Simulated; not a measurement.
# Si_In (+1) in a 80-atom cell of In2O3 (R-3c)

How does the lattice of In2O3 (R-3c) respond to Si_In at charge +1, and which states lie at the filling edge? The model is a cell of 80 host atoms with 1 In taken out and 1 Si put in.

Method: plane-wave PAW DFT, r2SCAN; relaxation and single points of a defect supercell at fixed charge in a uniform background.

### 1. The structure

The cell holds 80 atoms: 31 In, 1 Si and 48 O. Its edges and angles: a = 11.607 Å, b = 11.607 Å, c = 11.607 Å, α = 56.7°, β = 56.7°, γ = 56.7°. It derives from In2O3 (space group R-3c). Nearest the centre at fractional (0.429, 0.429, 0.429): Si2 at 0.00 Å, O50 at 2.13 Å, O28 at 2.13 Å, O19 at 2.13 Å, O27 at 2.26 Å, O16 at 2.26 Å, O45 at 2.26 Å, In1 at 3.12 Å. The cell carries charge +1.

Screening for the image-charge correction: ε∞ = (5.22, 5.22, 4.98), ε0 = (12.14, 12.14, 15.15), computed on the host (DFPT, PBEsol, on the r2SCAN cell), and a cell off the functional's own equilibrium shifts the ionic part.

The cell's shortest repeat is 11.0 Å.

### 2. Relaxation, r2SCAN

Random displacements of about 0.05 Å break the site symmetry at the start, so that the relaxation can reach a distorted minimum if there is one. Forces are taken at one point at (¼, ¼, ¼). The cell holds 1 electron fewer than the neutral one, with a uniform background that keeps it neutral on the whole.

File qp1.relax/input.yaml:

```yaml
crystal:
  lattice:
    - [5.50869548, 3.18044685, 9.70899349]
    - [-5.50869548, 3.18044685, 9.70899349]
    - [0.0, -6.36089361, 9.70899352]
  atoms:
    - { symbol: In, position: [0.32146711, 0.32146711, 0.32146711] }
    - { symbol: Si, position: [0.42853289, 0.42853289, 0.42853289] }
    - { symbol: In, position: [0.17853289, 0.17853289, 0.17853289] }
    - { symbol: In, position: [0.07146711, 0.07146711, 0.07146711] }
    - { symbol: O, position: [0.02329444, 0.375, 0.22670556] }
    - { symbol: O, position: [0.375, 0.22670556, 0.02329444] }
    - { symbol: O, position: [0.22670556, 0.02329444, 0.375] }
    - { symbol: O, position: [0.47670556, 0.125, 0.27329444] }
    - { symbol: O, position: [0.27329444, 0.47670556, 0.125] }
    - { symbol: O, position: [0.125, 0.27329444, 0.47670556] }
    - { symbol: In, position: [0.32146711, 0.32146711, 0.82146711] }
    - { symbol: In, position: [0.42853289, 0.42853289, 0.92853289] }
    - { symbol: In, position: [0.17853289, 0.17853289, 0.67853289] }
    - { symbol: In, position: [0.07146711, 0.07146711, 0.57146711] }
    - { symbol: O, position: [0.02329444, 0.375, 0.72670556] }
    - { symbol: O, position: [0.375, 0.22670556, 0.52329444] }
    - { symbol: O, position: [0.22670556, 0.02329444, 0.875] }
    - { symbol: O, position: [0.47670556, 0.125, 0.77329444] }
    - { symbol: O, position: [0.27329444, 0.47670556, 0.625] }
    - { symbol: O, position: [0.125, 0.27329444, 0.97670556] }
    - { symbol: In, position: [0.32146711, 0.82146711, 0.32146711] }
    - { symbol: In, position: [0.42853289, 0.92853289, 0.42853289] }
    - { symbol: In, position: [0.17853289, 0.67853289, 0.17853289] }
    - { symbol: In, position: [0.07146711, 0.57146711, 0.07146711] }
    - { symbol: O, position: [0.02329444, 0.875, 0.22670556] }
    - { symbol: O, position: [0.375, 0.72670556, 0.02329444] }
    - { symbol: O, position: [0.22670556, 0.52329444, 0.375] }
    - { symbol: O, position: [0.47670556, 0.625, 0.27329444] }
    - { symbol: O, position: [0.27329444, 0.97670556, 0.125] }
    - { symbol: O, position: [0.125, 0.77329444, 0.47670556] }
    - { symbol: In, position: [0.32146711, 0.82146711, 0.82146711] }
    - { symbol: In, position: [0.42853289, 0.92853289, 0.92853289] }
    - { symbol: In, position: [0.17853289, 0.67853289, 0.67853289] }
    - { symbol: In, position: [0.07146711, 0.57146711, 0.57146711] }
    - { symbol: O, position: [0.02329444, 0.875, 0.72670556] }
    - { symbol: O, position: [0.375, 0.72670556, 0.52329444] }
    - { symbol: O, position: [0.22670556, 0.52329444, 0.875] }
    - { symbol: O, position: [0.47670556, 0.625, 0.77329444] }
    - { symbol: O, position: [0.27329444, 0.97670556, 0.625] }
    - { symbol: O, position: [0.125, 0.77329444, 0.97670556] }
    - { symbol: In, position: [0.82146711, 0.32146711, 0.32146711] }
    - { symbol: In, position: [0.92853289, 0.42853289, 0.42853289] }
    - { symbol: In, position: [0.67853289, 0.17853289, 0.17853289] }
    - { symbol: In, position: [0.57146711, 0.07146711, 0.07146711] }
    - { symbol: O, position: [0.52329444, 0.375, 0.22670556] }
    - { symbol: O, position: [0.875, 0.22670556, 0.02329444] }
    - { symbol: O, position: [0.72670556, 0.02329444, 0.375] }
    - { symbol: O, position: [0.97670556, 0.125, 0.27329444] }
    - { symbol: O, position: [0.77329444, 0.47670556, 0.125] }
    - { symbol: O, position: [0.625, 0.27329444, 0.47670556] }
    - { symbol: In, position: [0.82146711, 0.32146711, 0.82146711] }
    - { symbol: In, position: [0.92853289, 0.42853289, 0.92853289] }
    - { symbol: In, position: [0.67853289, 0.17853289, 0.67853289] }
    - { symbol: In, position: [0.57146711, 0.07146711, 0.57146711] }
    - { symbol: O, position: [0.52329444, 0.375, 0.72670556] }
    - { symbol: O, position: [0.875, 0.22670556, 0.52329444] }
    - { symbol: O, position: [0.72670556, 0.02329444, 0.875] }
    - { symbol: O, position: [0.97670556, 0.125, 0.77329444] }
    - { symbol: O, position: [0.77329444, 0.47670556, 0.625] }
    - { symbol: O, position: [0.625, 0.27329444, 0.97670556] }
    - { symbol: In, position: [0.82146711, 0.82146711, 0.32146711] }
    - { symbol: In, position: [0.92853289, 0.92853289, 0.42853289] }
    - { symbol: In, position: [0.67853289, 0.67853289, 0.17853289] }
    - { symbol: In, position: [0.57146711, 0.57146711, 0.07146711] }
    - { symbol: O, position: [0.52329444, 0.875, 0.22670556] }
    - { symbol: O, position: [0.875, 0.72670556, 0.02329444] }
    - { symbol: O, position: [0.72670556, 0.52329444, 0.375] }
    - { symbol: O, position: [0.97670556, 0.625, 0.27329444] }
    - { symbol: O, position: [0.77329444, 0.97670556, 0.125] }
    - { symbol: O, position: [0.625, 0.77329444, 0.47670556] }
    - { symbol: In, position: [0.82146711, 0.82146711, 0.82146711] }
    - { symbol: In, position: [0.92853289, 0.92853289, 0.92853289] }
    - { symbol: In, position: [0.67853289, 0.67853289, 0.67853289] }
    - { symbol: In, position: [0.57146711, 0.57146711, 0.57146711] }
    - { symbol: O, position: [0.52329444, 0.875, 0.72670556] }
    - { symbol: O, position: [0.875, 0.72670556, 0.52329444] }
    - { symbol: O, position: [0.72670556, 0.52329444, 0.875] }
    - { symbol: O, position: [0.97670556, 0.625, 0.77329444] }
    - { symbol: O, position: [0.77329444, 0.97670556, 0.625] }
    - { symbol: O, position: [0.625, 0.77329444, 0.97670556] }
  host:
    repeats: [2, 2, 2]
    atoms:
      - { symbol: In, position: [0.64293421, 0.64293421, 0.64293421] }
      - { symbol: In, position: [0.85706579, 0.85706579, 0.85706579] }
      # ... 8 more atoms of the perfect host
total_charge: 1
basis:
  ecutwfc: 500
  xc_grid: 2
hamiltonian:
  xc: r2scan
  pseudopotentials: { kind: paw, paw: { folder: soft_1 } }
kpoints:
  mp_grid: { grid: [1, 1, 1], shift: [0.25, 0.25, 0.25] }
scf:
  occupations: { method: fixed }
  max_iter: 100
output:
  forces: true
  charged_corrections:
    epsilon: [5.22, 5.22, 4.98]
    static_epsilon: [12.14, 12.14, 15.15]
    defect_position: [0.428533, 0.428533, 0.428533]
relax:
  f_tol: 0.02
  max_steps: 80
  random_displacement: { amplitude: 0.05, seed: 4599 }
checkpoint:
  write: "../qp1.relax.run"
  compress: false
  write_wavefunctions: true
  write_every: 100000
```

Command:

```console
dft run input.yaml --threads 4 --pin off --max-ram 15073MiB --backend cpu --events-out ev --progress --plain --runs-dir out
```

Numbers of over 12 decimals in the logs are rounded to 6 here.

The log of the run:

```text
[... repeated set-up lines and file paths are left out, and long positions are rounded to six places ...]
Engine: dft, aarch64-unknown-linux-gnu
Pseudopotentials: kind: paw
Pseudopotential: In, paw, valence charge 13, recommended cutoff 500 eV (meta_gga), soft_1/In.paw
Pseudopotential: Si, paw, valence charge 4, recommended cutoff 500 eV (meta_gga), soft_1/Si.paw
Pseudopotential: O, paw, valence charge 6, recommended cutoff 500 eV (meta_gga), soft_1/O.paw
Functional definition: r2SCAN
  parameter k0 = 0.174
  parameter k1 = 0.065
  parameter a1 = 4.9479
  exchange = r2scan_x(k0 = k0, k1 = k1, a1 = a1)
  correlation = r2scan_c
Crystal: 80 atoms, lattice volume = 1020.616 Å³
Basis set: ecut = 500 eV, 25859 PW (Γ), exchange–correlation on 180×180×180 points (8 copies of the dense FFT grid, shifted against one another)
Bands: 427, of which v1, the nominal top of the filled ones, is band 347 counted from 1 (346 counted from 0)
Symmetry: 1 space group operations
k-points: 1
Non-local potential: In, projectors of the file, l = 0: 2, l = 1: 2, l = 2: 2, l = 3: 1
Non-local potential: Si, projectors of the file, l = 0: 2, l = 1: 2, l = 2: 1
Non-local potential: O, projectors of the file, l = 0: 2, l = 1: 2, l = 2: 1
PAW form: soft (Blöchl's): semilocal exchange-correlation on the pseudo side does not see the compensation charge
PAW frozen core: In, regenerated for the run's functional (the file was generated under x = pbe(κ = 0.804, μ = 0.219515), c = pbe(β = 0.066725))
PAW frozen core: Si, regenerated for the run's functional (the file was generated under x = pbe(κ = 0.804, μ = 0.219515), c = pbe(β = 0.066725))
PAW frozen core: O, regenerated for the run's functional (the file was generated under x = pbe(κ = 0.804, μ = 0.219515), c = pbe(β = 0.066725))
PAW one-centre angular grid: In, 590 points (default); XC on 160 Gauss nodes
PAW one-centre angular grid: Si, 302 points (default); XC on 160 Gauss nodes
PAW one-centre angular grid: O, 302 points (default); XC on 160 Gauss nodes
Initial density: superposition of atomic densities (chi_scale 0.1, normalization cell, long waves kept (reshape's long-wave potential 0.24 eV rms))
Initial wavefunctions: pseudopotential atomic-orbital guess
Functional: x = r2scan, c = r2scan; τ floored in thin density (d = 2e-4 eV/Å³)
SCF iter   1: F=—  HF=-201937.364045 eV  |F-HF|=—  |Δ(HF+E_count)|=         —  Δρ=7.75e-2  dr2=5.48e1  dr2_τ=3.89e0  ethr=3.10e-3  ⟨swp⟩=4.0  Hψ=1230  notcnv=0  defer=78
preconditioner: auto → Resta (q_TF=auto, 2.558 Å⁻¹)  ε∞=4.0  [insulator: Δε(μ)=1.796 eV  Ē_g=17.772 eV  n_scr=294 (ndim 8)  ℏωp=30.6 eV  f_vac=0.000  ε∞_Penn≈4.0]
SCF iter   2: F=—  HF=-201928.495296 eV  |F-HF|=—  |Δ(HF+E_count)|=    8.87e0  Δρ=3.96e-2  dr2=1.22e1  dr2_τ=5.76e-1  ethr=3.10e-3  ⟨swp⟩=2.0  Hψ=807  notcnv=0  defer=74
SCF iter   3: F=—  HF=-201927.325810 eV  |F-HF|=—  |Δ(HF+E_count)|=    1.17e0  Δρ=1.06e-2  dr2=1.27e0  dr2_τ=1.36e-1  ethr=1.76e-3  ⟨swp⟩=3.0  Hψ=704  notcnv=0  defer=78
SCF iter   4: F=—  HF=-201927.174942 eV  |F-HF|=—  |Δ(HF+E_count)|=   1.51e-1  Δρ=4.32e-3  dr2=1.42e-1  dr2_τ=1.80e-2  ethr=1.84e-4  ⟨swp⟩=2.0  Hψ=812  notcnv=0  defer=78
SCF iter   5: F=—  HF=-201927.189450 eV  |F-HF|=—  |Δ(HF+E_count)|=   1.45e-2  Δρ=1.53e-3  dr2=2.02e-2  dr2_τ=2.02e-3  ethr=2.04e-5  ⟨swp⟩=3.0  Hψ=707  notcnv=0  defer=78
SCF iter   6: F=—  HF=-201927.191473 eV  |F-HF|=—  |Δ(HF+E_count)|=   2.02e-3  Δρ=8.40e-4  dr2=6.41e-3  dr2_τ=6.73e-4  ethr=2.91e-6  ⟨swp⟩=2.0  Hψ=705  notcnv=0  defer=78
SCF iter   7: F=—  HF=-201927.192249 eV  |F-HF|=—  |Δ(HF+E_count)|=   7.75e-4  Δρ=2.00e-4  dr2=3.91e-4  dr2_τ=4.24e-5  ethr=9.23e-7  ⟨swp⟩=2.0  Hψ=776  notcnv=0  defer=78
SCF iter   8: F=—  HF=-201927.192281 eV  |F-HF|=—  |Δ(HF+E_count)|=   3.17e-5  Δρ=1.00e-4  dr2=9.33e-5  dr2_τ=1.10e-5  ethr=5.63e-8  ⟨swp⟩=2.0  Hψ=703  notcnv=0  defer=78
SCF iter   9: F=-201927.192283 eV  HF=-201927.192282 eV  |F-HF|=6.16e-7  |Δ(HF+E_count)|=   1.79e-6  Δρ=2.55e-5  dr2=6.71e-6  dr2_τ=4.34e-7  ethr=1.44e-9  ⟨swp⟩=2.0  Hψ=1480  notcnv=0
SCF 1 converged in 9 iterations: F = -201927.192283 eV  dr2 = 6.71e-6
  greatest PAW one-centre occupation: 0.990 electrons in one spin orbital (limit 2), on the In atom at site 10 (counted from 0), in its partial waves of l = 2
relax step   1: F+E_penalty+E_count = -201927.19228306 eV  Δ(F+E_penalty+E_count) = +0.000e0 eV  max|allowed force component| = 3.480e0 eV/Å  Δτ_max = 0.0000 Å  (9 SCF iters, dr2 threshold 1.00e-5 eV, accepted)
[... the SCF cycles and remarks between the steps are left out from here to the last step ...]
relax step   2: F+E_penalty+E_count = -201930.78017822 eV  Δ(F+E_penalty+E_count) = -3.588e0 eV  max|allowed force component| = 2.177e0 eV/Å  Δτ_max = 0.1990 Å  (7 SCF iters, dr2 threshold 1.00e-4 eV, accepted)
relax step   3: F+E_penalty+E_count = -201932.08439015 eV  Δ(F+E_penalty+E_count) = -1.304e0 eV  max|allowed force component| = 4.216e-1 eV/Å  Δτ_max = 0.1958 Å  (6 SCF iters, dr2 threshold 1.00e-4 eV, accepted)
relax step   4: F+E_penalty+E_count = -201932.20904893 eV  Δ(F+E_penalty+E_count) = -1.247e-1 eV  max|allowed force component| = 7.536e-1 eV/Å  Δτ_max = 0.1087 Å  (7 SCF iters, dr2 threshold 1.11e-5 eV, accepted)
relax step   5: F+E_penalty+E_count = -201932.26428734 eV  Δ(F+E_penalty+E_count) = -5.524e-2 eV  max|allowed force component| = 6.614e-2 eV/Å  Δτ_max = 0.0414 Å  (6 SCF iters, dr2 threshold 3.55e-5 eV, accepted)
SCF iter   1: F=—  HF=-201932.262831 eV  |F-HF|=—  |Δ(HF+E_count)|=         —  Δρ=7.77e-4  dr2=3.99e-3  dr2_τ=2.58e-2  ethr=6.62e-6  ⟨swp⟩=5.0  Hψ=956  notcnv=0  defer=78
SCF iter   2: F=—  HF=-201932.265753 eV  |F-HF|=—  |Δ(HF+E_count)|=   2.92e-3  Δρ=3.29e-4  dr2=6.28e-4  dr2_τ=5.98e-5  ethr=5.75e-7  ⟨swp⟩=2.0  Hψ=812  notcnv=0  defer=78
SCF iter   3: F=—  HF=-201932.265851 eV  |F-HF|=—  |Δ(HF+E_count)|=   9.81e-5  Δρ=1.09e-4  dr2=9.77e-5  dr2_τ=1.15e-5  ethr=9.05e-8  ⟨swp⟩=2.0  Hψ=702  notcnv=0  defer=72
SCF iter   4: F=—  HF=-201932.267397 eV  |F-HF|=—  |Δ(HF+E_count)|=   1.55e-3  Δρ=5.90e-5  dr2=2.96e-5  dr2_τ=3.74e-6  ethr=1.41e-8  ⟨swp⟩=2.0  Hψ=702  notcnv=0  defer=72
SCF iter   5: F=—  HF=-201932.267396 eV  |F-HF|=—  |Δ(HF+E_count)|=   1.08e-6  Δρ=1.15e-5  dr2=1.65e-6  dr2_τ=9.38e-8  ethr=4.26e-9  ⟨swp⟩=2.0  Hψ=702  notcnv=0  defer=72
SCF iter   6: F=—  HF=-201932.267396 eV  |F-HF|=—  |Δ(HF+E_count)|=   3.09e-7  Δρ=6.37e-6  dr2=3.17e-7  dr2_τ=3.90e-8  ethr=2.38e-10  ⟨swp⟩=2.0  Hψ=702  notcnv=0  defer=72
SCF iter   7: F=-201932.267396 eV  HF=-201932.267396 eV  |F-HF|=4.55e-8  |Δ(HF+E_count)|=   3.12e-8  Δρ=3.17e-6  dr2=8.28e-8  dr2_τ=9.60e-9  ethr=1.44e-11  ⟨swp⟩=4.0  Hψ=1269  notcnv=0
SCF 6 converged in 7 iterations: F = -201932.267396 eV  dr2 = 8.28e-8
relax step   6: F+E_penalty+E_count = -201932.26739629 eV  Δ(F+E_penalty+E_count) = -3.109e-3 eV  max|allowed force component| = 1.123e-2 eV/Å  Δτ_max = 0.0101 Å  (7 SCF iters, accepted)
NSCF: frozen V_eff on 1 k-points
the band table was solved once a step of the walk had ended and its energy, with any forces and stress, was formed, with the checks that follow a solve (1648 applications of the Hamiltonian). They found nothing against the state; [...]
iter 1 solved again at ethr=1.19e-11 eV; its pass at ethr=3.10e-3 eV (dr2=8.28e-8 eV) is discarded
SCF iter   1: F=—  HF=-201932.267396 eV  |F-HF|=—  |Δ(HF+E_count)|=         —  Δρ=3.16e-6  dr2=8.29e-8  dr2_τ=9.60e-9  ethr=1.19e-11  ⟨swp⟩=1.0  Hψ=1188  notcnv=0
SCF iter   2: F=-201932.267396 eV  HF=-201932.267396 eV  |F-HF|=1.46e-10  |Δ(HF+E_count)|=   6.26e-9  Δρ=1.12e-6  dr2=1.07e-8  dr2_τ=2.25e-9  ethr=1.19e-11  ⟨swp⟩=3.0  Hψ=1118  notcnv=0
SCF 7 converged in 2 iterations: F = -201932.267396 eV  dr2 = 1.07e-8
NSCF: frozen V_eff on 1 k-points
the band table was solved once a step of the walk had ended and its energy, with any forces and stress, was formed, with the checks that follow a solve (1185 applications of the Hamiltonian). They found nothing against the state; [...]
SCF converged after 2 iterations
Free energy (F): -201932.267396 eV
Harris-Foulkes:  -201932.267396 eV  (|F-HF|=1.46e-10)
Internal energy: -201932.267396 eV  (E = F + TS)
E sigma→0 (E₀):  -201932.267396 eV
Fermi energy:    8.410875 eV
--- Per-component energies (eV) ---
  E_band       = -305.883681
  E_kinetic    = 15000.215668
  E_local      = -44484.636993  (includes V_loc(G=0)·N_el)
  E_nonlocal   = 12741.695847
  E_hartree    = 17502.069769
  E_xc         = -7470.965857
  E_vxc        = -7787.093003  (∫ρ·V_xc dr)
  E_paw        = -139891.271387  (= ΣΔE_a)
  E_vpaw       = -11281.804636  (= ΣTr[D̂ρ^β])
  E_aug_tail   = 0.009937  (compensation charges beyond the density's cutoff)
  E_vtau       = 501.590762  (kinetic-family band-sum trace: ∫τ·v_τ [+ j·A + Jᵃ·Aᵃ] dr)
  E_ewald      = -55357.706811
  E_core_change = 28.322430  (= ΣΔE_core)
  E_smearing   = -0.000000  (= −TS)
  E_closure    = 0.000000  (closes the sum)
  E_deformation_potential = 17.520644  (in the stress; not in F)
  Σ components = -201932.267396   (vs F -201932.267396, Δ=0.00e0)
--- Forces (eV/Å), atoms counted from 1 ---
  atom   1  In    -0.00058667     0.00033612    -0.00819649
  atom   2  Si    -0.00019930     0.00054449    -0.01097090
  [... 13 atoms left out ...]
  atom  16  O      0.00072054    -0.00246655     0.00202817
  [... 2 atoms left out ...]
  atom  19  O      0.00184067    -0.00485100    -0.01074836
  [... 7 atoms left out ...]
  atom  27  O     -0.00245101    -0.00015079     0.00084691
  atom  28  O     -0.00351566     0.00161478    -0.00980181
  [... 5 atoms left out ...]
  atom  34  In    -0.00653372    -0.00057910    -0.00286737
  [... 10 atoms left out ...]
  atom  45  O      0.00135495     0.00147742     0.00171833
  [... 4 atoms left out ...]
  atom  50  O      0.00438102     0.00264412    -0.01119835
  [... 13 atoms left out ...]
  atom  64  In     0.00035997     0.00431948    -0.00235973
  [... 16 atoms left out ...]
  max |Σ_I F_I| component: 2.23e-4 eV/Å
--- Charged-cell corrections in eV (Makov–Payne, q = +1.000 e, ε = [12.140, 12.140, 15.150]) ---
  F (periodic)     = -201932.267396  (uncorrected; the corrections below are reported, never added to it)
  E_corr1          = +0.158000  (monopole, q²α_M/2ε̄L, of the cell on which ε is isotropic)
  F Makov-Payne    = -201932.109397  (F + E_corr1; no measured alignment; for a localised charge, not one spread in a band: unchecked)
  no potential alignment in this run, which stands beside a crystal: run the host's input off dft write-host-input, and read the two finished runs by dft place-levels (neither reads a slab, a wire or a sheet, whose cell leaves a vacuum)
--- Band table (eV) ---
  k-point 0: bands = ["-10.6082", "-10.0161", "-9.7815", "-9.7503", [... 419 left out ...] "19.4436", "19.5647", "19.7126", "19.7383"]
--- Relaxed structure (6 steps of the walk, 6 accepted, 0 SCFs on fresh bases) ---
  F+E_penalty+E_count = -201932.26739629 eV   max|allowed force component| = 1.123e-2 eV/Å
  atoms:
    - { symbol: In, position: [0.320179, 0.320075, 0.320115] }
    - { symbol: Si, position: [0.423251, 0.423222, 0.423221] }
    [... 13 atoms left out ...]
    - { symbol: O, position: [0.373646, 0.246835, 0.516015] }
    [... 2 atoms left out ...]
    - { symbol: O, position: [0.304044, 0.463000, 0.589168] }
    [... 7 atoms left out ...]
    - { symbol: O, position: [0.246932, 0.515980, 0.373607] }
    - { symbol: O, position: [0.463034, 0.589158, 0.303991] }
    [... 5 atoms left out ...]
    - { symbol: In, position: [0.079465, 0.569362, 0.567007] }
    [... 10 atoms left out ...]
    - { symbol: O, position: [0.516070, 0.373568, 0.246850] }
    [... 4 atoms left out ...]
    - { symbol: O, position: [0.589190, 0.304017, 0.463003] }
    [... 13 atoms left out ...]
    - { symbol: In, position: [0.569450, 0.566963, 0.079393] }
    [... 16 atoms left out ...]
```

Wall time 5.2 min (4 threads of Arm Neoverse V1, shared host); peak memory 3.7 GiB.

Relaxation path:

| step | energy less that of the first step (eV) | largest force component (eV/Å) |
| --- | --- | --- |
| 1 | 0.0000 | 3.4798 |
| 2 | -3.5879 | 2.1774 |
| 3 | -4.8921 | 0.4216 |
| 4 | -5.0168 | 0.7536 |
| 5 | -5.0720 | 0.0661 |
| 6 | -5.0751 | 0.0112 |

The atoms that moved most (Å, from the sites as typed, ahead of the random displacement, the mean shift of all atoms taken out):

| atom | dx | dy | dz | length |
| --- | --- | --- | --- | --- |
| O50 | -0.367 | 0.071 | -0.179 | 0.414 |
| O28 | 0.122 | -0.353 | -0.179 | 0.414 |
| O19 | 0.244 | 0.282 | -0.179 | 0.414 |
| O27 | 0.151 | 0.050 | 0.115 | 0.197 |
| O16 | -0.119 | 0.106 | 0.115 | 0.196 |
| O45 | -0.032 | -0.156 | 0.115 | 0.196 |
| Si2 | 0.000 | 0.000 | -0.151 | 0.151 |
| In41 | -0.079 | -0.062 | -0.057 | 0.115 |

The largest force component ends at 0.0112 eV/Å, within the tolerance of 0.02 eV/Å. The energy fell by 5.08 eV, counted from the randomly displaced start.

Neighbours of Si2 at the end:

| atom | distance (Å) |
| --- | --- |
| O28 | 1.784 |
| O50 | 1.784 |
| O19 | 1.784 |
| O27 | 1.968 |
| O16 | 1.968 |
| O45 | 1.968 |
| In1 | 3.003 |
| In34 | 3.153 |
| In64 | 3.153 |
| In54 | 3.153 |

(Continued in part 2 of 2.)

[Logs are printed without paths, hosts, clocks, repeated set-up lines and the standing remarks that a program may print on its own settings, such as how far it seeks lower states.]

[Hosts, paths, dates, database ids (printed as entryN), source tags and the programs' standing remarks are cut or masked in the printed files.]

[A defect's name tells the site on which it was built; relaxed atoms can leave that site.]

[For some hosts the program warned that the k-mesh of the response run may be too coarse for force constants and the static dielectric constant; such warnings are not shown here.]
